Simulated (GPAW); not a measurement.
# Cost against accuracy in the optics of GaAs, part 2 of 2

Aim: to see which settings the spectrum of GaAs depends on, and what each costs.

GPAW 26.7.0; DFT, LDA, plane-wave PAW (GPAW data sets), scalar-relativistic, RPA, optical limit.

So far, electronic dielectric constant ε∞, mean over x, y and z (by symmetry where fewer were run): step 3 (dielectric function, RPA) 28.0.

## 7. Scissors of 1.6 eV

df.py reads:

```python
from gpaw.response.df import DielectricFunction

df = DielectricFunction('full.gpw', frequencies={'type': 'nonlinear', 'domega0': 0.03, 'omega2': 8},
                        ecut=50,
                        eta=0.15,
                        nbands=39,
                        eshift=1.6,
                        txt='df.txt')
for direction in ['x']:
    df.get_dielectric_function(xc='RPA', direction=direction, filename=f'df_{direction}.csv')
```

Launch:

```console
OMP_NUM_THREADS=1 python df.py
```

Numbers of over 12 decimals in the logs are rounded to 6 here.

What it wrote:

```text
Using integrator: PointIntegrator
NonLinearFrequencyDescriptor(from 0.000 to 55.235 eV, 478 points)
Nonperiodic BCs:  [False False False]
Using integrator: PointIntegrator
NonLinearFrequencyDescriptor(from 0.000 to 55.235 eV, 478 points)
Nonperiodic BCs:  [False False False]

Calculating chi0 body with:
    Ground state adapter containing:
    Number of spins: 1
    Number of kpoints: 1331
    Number of irreducible kpoints: 56
    Number of completely occupied states: 4
    Number of partially occupied states: 4

    Linear response parametrization:
    q_c: [0.0, 0.0, 0.0]
[...]
Calculating chi0 optical extensions with:
    Ground state adapter containing:
    Number of spins: 1
    Number of kpoints: 1331
    Number of irreducible kpoints: 56
    Number of completely occupied states: 4
    Number of partially occupied states: 4

    Linear response parametrization:
    Number of frequency points: 478
    Planewave cutoff: 50.0
    Number of bands: 39
    Number of planewaves: 27
    Broadening (eta): 0.15
Integrating chi0 head and wings.

Symmetries of q_c:
    Direct symmetries (Uq -> q): 24
    Indirect symmetries (TUq -> q): 24
In total 48 allowed symmetries.

56 groups of equivalent kpoints. 95.792637% reduction.

Integral kind: spectral function wings
```

Elapsed: 6.5 s, on 1 thread of Arm Neoverse V1, shared host; peak memory 0.21 GiB.

This step gave:

```
electronic dielectric constant ε∞, mean over x, y and z (by symmetry where fewer were run) : 12.56
main peak of Im epsilon, first axis                                                        : 5.676 eV
```

The Im ε has structure finer than the step of the table below, so its rows give means over 0.5 eV, whole bins alone (the curve runs from 0 to 14.0 eV). Peaks (eV: height): base run 0.37: 19.4, 2.02: 18.2, 4.07: 25.1, 4.93: 17.3; scissors of 1.6 eV 1.95: 20.1, 3.64: 18.5, 5.66: 25.3, 6.55: 17.4.

The runs together. Im ε against photon energy; means over each step:

| photon energy (eV) | base run | scissors of 1.6 eV |
| --- | --- | --- |
| 0.5 | 10.8 | 0.200 |
| 1.0 | 2.20 | 0.591 |
| 1.5 | 5.49 | 2.72 |
| 2.0 | 12.8 | 12.8 |
| 2.5 | 9.98 | 2.79 |
| 3.0 | 11.1 | 5.16 |
| 3.5 | 11.4 | 11.8 |
| 4.0 | 21.2 | 10.2 |
| 4.5 | 11.6 | 11.4 |
| 5.0 | 14.4 | 10.7 |
| 5.5 | 7.98 | 20.2 |
| 6.0 | 5.77 | 13.3 |
| 6.5 | 5.01 | 15.0 |
| 7.0 | 4.57 | 8.50 |
| 7.5 | 2.73 | 6.51 |
| 8.0 | 2.38 | 5.12 |
| 8.5 | 1.90 | 4.96 |
| 9.0 | 1.93 | 3.02 |
| 9.5 | 1.79 | 2.48 |
| 10.0 | 1.27 | 1.97 |
| 10.5 | 1.10 | 2.02 |
| 11.0 | 1.07 | 1.91 |
| 11.5 | 0.827 | 1.37 |
| 12.0 | 0.657 | 1.14 |
| 12.5 | 0.593 | 1.16 |
| 13.0 | 0.497 | 0.892 |
| 13.5 | 0.444 | 0.711 |

ε∞ goes from 28.0 to 12.6, at about the same cost with the bands' step included (this step alone took 6.5 s, against 6.6 s).

## 8. Scissors of 2 eV

df.py, as its differences from that of step 7:

```diff
@@ -6,3 +6,3 @@
                         nbands=39,
-                        eshift=1.6,
+                        eshift=2.0,
                         txt='df.txt')
```

Launch:

```console
OMP_NUM_THREADS=1 python df.py
```

What it wrote:

```text
Using integrator: PointIntegrator
NonLinearFrequencyDescriptor(from 0.000 to 55.235 eV, 478 points)
Nonperiodic BCs:  [False False False]
Using integrator: PointIntegrator
NonLinearFrequencyDescriptor(from 0.000 to 55.235 eV, 478 points)
Nonperiodic BCs:  [False False False]

Calculating chi0 body with:
    Ground state adapter containing:
    Number of spins: 1
    Number of kpoints: 1331
    Number of irreducible kpoints: 56
    Number of completely occupied states: 4
    Number of partially occupied states: 4

    Linear response parametrization:
    q_c: [0.0, 0.0, 0.0]
[...]
Calculating chi0 optical extensions with:
    Ground state adapter containing:
    Number of spins: 1
    Number of kpoints: 1331
    Number of irreducible kpoints: 56
    Number of completely occupied states: 4
    Number of partially occupied states: 4

    Linear response parametrization:
    Number of frequency points: 478
    Planewave cutoff: 50.0
    Number of bands: 39
    Number of planewaves: 27
    Broadening (eta): 0.15
Integrating chi0 head and wings.

Symmetries of q_c:
    Direct symmetries (Uq -> q): 24
    Indirect symmetries (TUq -> q): 24
In total 48 allowed symmetries.

56 groups of equivalent kpoints. 95.792637% reduction.

Integral kind: spectral function wings
```

The job ended after 6.5 s (1 thread; peak memory 0.21 GiB).

Read-outs, printed or worked out from the files:

- electronic dielectric constant ε∞, mean over x, y and z (by symmetry where fewer were run): 11.43
- main peak of Im epsilon, first axis: 6.075 eV

The Im ε has structure finer than the step of the table below, so its rows give means over 0.5 eV, whole bins alone (the curve runs from 0 to 14.0 eV). Peaks (eV: height): base run 0.37: 19.4, 2.02: 18.2, 4.07: 25.1, 4.93: 17.3; scissors of 2 eV 2.36: 20.3, 4.02: 18.4, 6.07: 25.3, 6.93: 17.5.

The runs together. The Im ε by photon energy; means over each step:

| photon energy (eV) | base run | scissors of 2 eV |
| --- | --- | --- |
| 0.5 | 10.8 | 0.121 |
| 1.0 | 2.20 | 0.305 |
| 1.5 | 5.49 | 0.781 |
| 2.0 | 12.8 | 4.51 |
| 2.5 | 9.98 | 11.6 |
| 3.0 | 11.1 | 2.58 |
| 3.5 | 11.4 | 5.73 |
| 4.0 | 21.2 | 12.9 |
| 4.5 | 11.6 | 10.2 |
| 5.0 | 14.4 | 11.3 |
| 5.5 | 7.98 | 11.5 |
| 6.0 | 5.77 | 21.4 |
| 6.5 | 5.01 | 11.8 |
| 7.0 | 4.57 | 14.6 |
| 7.5 | 2.73 | 8.12 |
| 8.0 | 2.38 | 5.89 |
| 8.5 | 1.90 | 5.12 |
| 9.0 | 1.93 | 4.69 |
| 9.5 | 1.79 | 2.81 |
| 10.0 | 1.27 | 2.45 |
| 10.5 | 1.10 | 1.95 |
| 11.0 | 1.07 | 1.99 |
| 11.5 | 0.827 | 1.85 |
| 12.0 | 0.657 | 1.32 |
| 12.5 | 0.593 | 1.14 |
| 13.0 | 0.497 | 1.11 |
| 13.5 | 0.444 | 0.862 |

ε∞ goes from 28.0 to 11.4, at about the same cost with the bands' step included (this step alone took 6.5 s, against 6.6 s).

## 9. Cost and result

Times include the step that made the bands; memory is that of the last step alone.

Times are for 1 thread of Arm Neoverse V1, shared host. The series side by side:

| no. | run | electronic dielectric constant ε∞, mean over x, y and z (by symmetry where fewer were run) | time | memory (GiB) |
| --- | --- | --- | --- | --- |
| 1 | dielectric function, RPA | 27.97 | 88 s | 0.21 |
| 2 | scissors of 0.4 eV | 19.86 | 88 s | 0.21 |
| 3 | scissors of 0.8 eV | 16.23 | 88 s | 0.21 |
| 4 | scissors of 1.2 eV | 14.05 | 88 s | 0.21 |
| 5 | scissors of 1.6 eV | 12.56 | 88 s | 0.21 |
| 6 | scissors of 2 eV | 11.43 | 88 s | 0.21 |

## 10. Summary of results

- electronic dielectric constant ε∞, mean over x, y and z (by symmetry where fewer were run) (RPA): 28.0

**Reading.** ε∞ moves most in “scissors of 2 eV” (-59 %), “scissors of 1.6 eV” (-55 %) and “scissors of 1.2 eV” (-50 %). On the mesh the gap is 0.36 eV and the least direct gap 0.36 eV. Across the runs of step 9 the electronic dielectric constant ε∞, mean over x, y and z (by symmetry where fewer were run) runs from 11.4 (scissors of 2 eV) to 28.0 (dielectric function, RPA). Excitons and phonon-assisted transitions are missing; LDA gaps are as a rule too small, which pulls the onset down and ε∞ up. In the base run the sum runs over mesh points 0.17 Å⁻¹ apart with no interpolation, so peaks are partly noise of the mesh; over so small a direct gap single mesh points weigh heavily, so ε∞, n and their changes from run to run can be far off.

[Machine, clock and banner lines and Python warnings are left out of the logs.]

[Logs are printed without paths, hosts, clocks, repeated set-up lines and the standing remarks that a program may print on its own settings, such as how far it seeks lower states.]

[Hosts, paths, dates, database ids (printed as entryN), source tags and the programs' standing remarks are cut or masked in the printed files.]
